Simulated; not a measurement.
**Second-order optical response of BiSb (model structure)**

How strongly does BiSb (model structure) double the frequency of light? The cell was made here by substitution or stacking, whether or not such a phase is known.

Program: an electronic-structure code. Level of theory: DFT, PBE, plane-wave PAW, default files, scalar-relativistic, independent-particle optical response without local fields. Results are calculated unless marked as measured.

Report form: the programs' logs are mostly left out.

## 1. The starting structure

The cell holds 2 atoms: 1 Bi and 1 Sb. Its edges and angles: a = 4.477 Å, b = 4.477 Å, c = 26.866 Å, α = 90.0°, β = 90.0°, γ = 60.0°. All As replaced by Bi in a single layer of SbAs. Vacuum lies along c. The height across the vacuum is the one that the program set for its solve, not the one typed.

## 2. Relaxation

The structure was built or cut out here, so it is relaxed before any spectrum is computed.

This step: DFT, PBE, plane-wave PAW, default files, scalar-relativistic, relaxation.

The input, input.yaml:

```yaml
crystal:
  lattice:
    - [4.47669831, 0.0, 0.0]
    - [2.23834915, 3.87693447, 0.0]
    - [0.0, 0.0, 17.39222307]
  atoms:
    - { symbol: Bi, position: [0.0, 0.0, 0.45592673] }
    - { symbol: Sb, position: [0.66666667, 0.66666667, 0.54407327] }
  periodic: [true, true, false]
kpoints:
  mp_grid: { grid: [7, 7, 1] }
scf:
  occupations: { method: fermi_dirac, width: 0.05 }
hamiltonian:
  xc: pbe
  pseudopotentials: { kind: paw }
output:
  forces: true
  stress: true
relax:
  f_tol: 0.02
  max_steps: 50
  cell: {}
```

On the command line:

```
$ dft run input.yaml --threads 4 --pin off --max-ram 8192MiB --backend cpu --events-out ev --progress --plain --runs-dir out
```

It took 11 s on 4 threads of Intel Xeon Platinum 8488C (Sapphire Rapids), shared host; peak memory 0.73 GiB; 37 s of CPU time.

With the open boundary the program solves in a cell lengthened to 26.9 Å along the normal; volumes below are of that cell.

Relaxation path:

```csv
step,energy less that of the first step (eV),largest force component (eV/Å),volume (Å³)
1,0.0000,0.4085,466.28
2,-0.0054,1.0341,440.10
3,-0.0787,0.2266,440.99
4,-0.0982,0.0335,430.02
5,-0.1042,0.0395,419.23
6,-0.1043,0.0035,418.97
7*,-0.1029,0.0038,418.97
```

Relaxation steps marked * repeat the geometry before them on a plane-wave basis chosen anew for their cell, so energy and pressure can jump there.

Forces are held to the 6 operations that the run works with; a distortion that breaks them can't arise in this run.

```csv
cell as run,before,after,change
a (Å),4.477,4.243,-5.2 %
b (Å),4.477,4.243,-5.2 %
```

The atoms that moved most (Å, along periodic axes as changes of fractional coordinates times the final cell, across vacuum about the mean position):

```csv
atom,dx,dy,dz,length
Bi1,0.000,0.000,-0.071,0.071
Sb2,0.000,0.000,0.071,0.071
```

Final coordinates:

```cif
data_structure
_symmetry_space_group_name_H-M 'P 1'
_symmetry_Int_Tables_number 1
_cell_length_a 4.2435
_cell_length_b 4.2435
_cell_length_c 26.8661
_cell_angle_alpha 90.000
_cell_angle_beta 90.000
_cell_angle_gamma 60.000
_cell_volume 418.97
loop_
_atom_site_label
_atom_site_type_symbol
_atom_site_fract_x
_atom_site_fract_y
_atom_site_fract_z
_atom_site_occupancy
Bi1 Bi 0.00000 0.00000 0.29249 1
Sb2 Sb 0.66667 0.66667 0.35487 1
```

The relaxation ends with a largest force component of 0.0038 eV/Å.

## 3. Ground state and bands

First the ground state: is it a metal or has it a gap?

This step: DFT, PBE, plane-wave PAW, default files, scalar-relativistic, ground state.

The input, input.yaml:

```yaml
crystal:
  lattice:
    - [4.2434945339, 2.7e-09, 0.0]
    - [2.1217472646, 3.6749740685, 0.0]
    - [0.0, 0.0, 26.8661285731]
  atoms:
    - { symbol: Bi, position: [0.0, 0.0, 0.2924935331] }
    - { symbol: Sb, position: [0.6666666667, 0.6666666667, 0.3548726485] }
  periodic: [true, true, false]
kpoints:
  mp_grid: { grid: [7, 7, 1] }
  band_path:
    path:
      - [0.0, 0.0, 0.0]
      - [0.0, -0.5, 0.0]
      - [0.33333333, -0.33333333, 0.0]
      - [0.0, 0.0, 0.0]
    npoints: 20
scf:
  occupations: { method: fermi_dirac, width: 0.05 }
  n_extra_bands: 6
hamiltonian:
  xc: pbe
  pseudopotentials: { kind: paw }
output:
  forces: true
  stress: true
  populations: true
  write_bands: true
  write_density: true
  write_potential: true
  elf: true
  volumetric_format: npy
```

The job ended after 5.8 s (4 threads; peak memory 0.81 GiB; 21 s of CPU time).

This step gave:

* free energy: -18880.8253 eV
* Fermi energy: -4.012 eV
* gap by band count: 0.9780 eV
* electrons: 30
* symmetry operations: 6
* gap on the path: 0.9780 eV
* least direct gap on the path: 0.9780 eV

There is a gap, 0.98 eV on the path.

## 4. Spectrum

The spectrum is a sum over vertical transitions between filled and empty bands at the fixed density, so many empty bands are needed.

This step: DFT, PBE, plane-wave PAW, default files, scalar-relativistic, independent-particle optical response without local fields.

input.yaml, the sections that differ from step 3:

```yaml
kpoints:
  mp_grid: { grid: [7, 7, 1] }
scf:
  occupations: { method: fixed }
output:
  optics:
    e_range: [0, 10]
    de: 0.05
    sigma: 0.15
    nscf_kmesh: { grid: [15, 15, 1] }
    bands: { spectra_wanted_up_to: 10 }
# crystal, hamiltonian: as in step 3
```

Elapsed: 33 s, on 4 threads; peak memory 1.6 GiB; 2.1 min of CPU time.

This step gave:

| Item | Value |
| --- | --- |
| static polarisability along x | 7.322 Å |
| onset (0.5 % absorbance, or the direct gap if higher) | 0.9780 eV |
| strongest absorbance peak | 3.180 eV |
| peak absorbance | 19.06 % |
| least direct gap on the mesh | 0.9780 eV |
| bands summed | 55 |
| spectra valid up to | 15.40 eV |
| program's estimate of the k-sum error in Im epsilon | 0.06 % |
| electrons in the f-sum | 13.85 |

The absorbance of the free sheet, E ∥ x or y has structure finer than the step of the table below, so its rows give means over 0.25 eV, whole bins alone (the curve runs from 0 to 10 eV). Peaks (eV: height): 2.100: 17.2, 3.200: 19.0, 6.550: 5.78.

Absorbance of the free sheet, E ∥ x or y against photon energy; means over each step:

photon energy (eV), absorbance of the free sheet, E ∥ x or y (%) and a bar:
```
     0.50        0.0 
     0.75        0.1 
     1.00        1.5 ###
     1.25        2.6 ####
     1.50        2.7 #####
     1.75        5.2 #########
     2.00       14.5 #########################
     2.25       15.0 ##########################
     2.50       12.5 #####################
     2.75       13.1 ######################
     3.00       16.0 ###########################
     3.25       17.6 ##############################
     3.50       12.0 ####################
     3.75       11.4 ####################
     4.00       12.1 #####################
     4.25       10.2 #################
     4.50        9.2 ################
     4.75        8.4 ##############
     5.00        5.3 #########
     5.25        3.6 ######
     5.50        3.2 #####
     5.75        2.4 ####
     6.00        2.2 ####
     6.25        2.9 #####
     6.50        5.3 #########
     6.75        5.0 #########
     7.00        5.3 #########
     7.25        3.9 #######
     7.50        2.9 #####
     7.75        2.7 #####
     8.00        3.2 #####
     8.25        3.6 ######
     8.50        3.6 ######
     8.75        3.8 #######
     9.00        3.5 ######
     9.25        2.5 ####
     9.50        2.1 ####
     9.75        2.3 ####
```

## 5. Second-order susceptibility

The static χ(2) follows from first-order wave functions by the 2n+1 theorem, local fields included.

This step: DFT, PBE, plane-wave PAW, default files, scalar-relativistic, static second-order response by perturbation theory.

input.yaml, the sections that differ from step 4:

```yaml
dielectric:
  raman: true
# crystal, kpoints, scf, hamiltonian: as in step 4
# output: removed
```

Wall time 5.5 min (4 threads); peak memory 2.3 GiB.

This step gave:

* largest chi(2) component at low energy: 198.2 nm pm/V

Static second-order susceptibility; symmetry ties some of these components together, cell value times cell height. Chi2, by row:

```csv
component,χ(2) (nm·pm/V)
xxy,-198.2
xxz,17.36
yyy,198.2
yyz,17.36
```

## 6. Outcome

| Quantity | Value |
| --- | --- |
| gap on the path | 0.978 eV |
| least direct gap on the path | 0.978 eV |
| static polarisability along x | 7.32 Å |
| onset (0.5 % absorbance, or the direct gap if higher) | 0.978 eV |
| strongest absorbance peak | 3.18 eV |
| peak absorbance | 19.1 % |
| largest chi(2) component at low energy (second-order susceptibility) | 198 nm pm/V |

**Reading.** The largest component at low energy is 198 nm pm/V. In the base spectrum excitons and phonon-assisted transitions are missing, and so are local fields; PBE gaps are as a rule too small, which pulls the onset down and the polarisability up, while the missing spin-orbit coupling works the other way with such heavy atoms. In the base run ε includes the program's bounded estimate of what the bands above those summed add. Spin-orbit coupling is left out although heavy atoms are present. In the base run the cell is 26.9 Å high, and the in-plane polarisability is (ε − 1) times that height over 4π; a run in another cell uses its own height.

[Logs are printed without paths, hosts, clocks, repeated set-up lines and the standing remarks that a program may print on its own settings, such as how far it seeks lower states.]

[Hosts, paths, dates, database ids (printed as entryN), source tags and the programs' standing remarks are cut or masked in the printed files.]
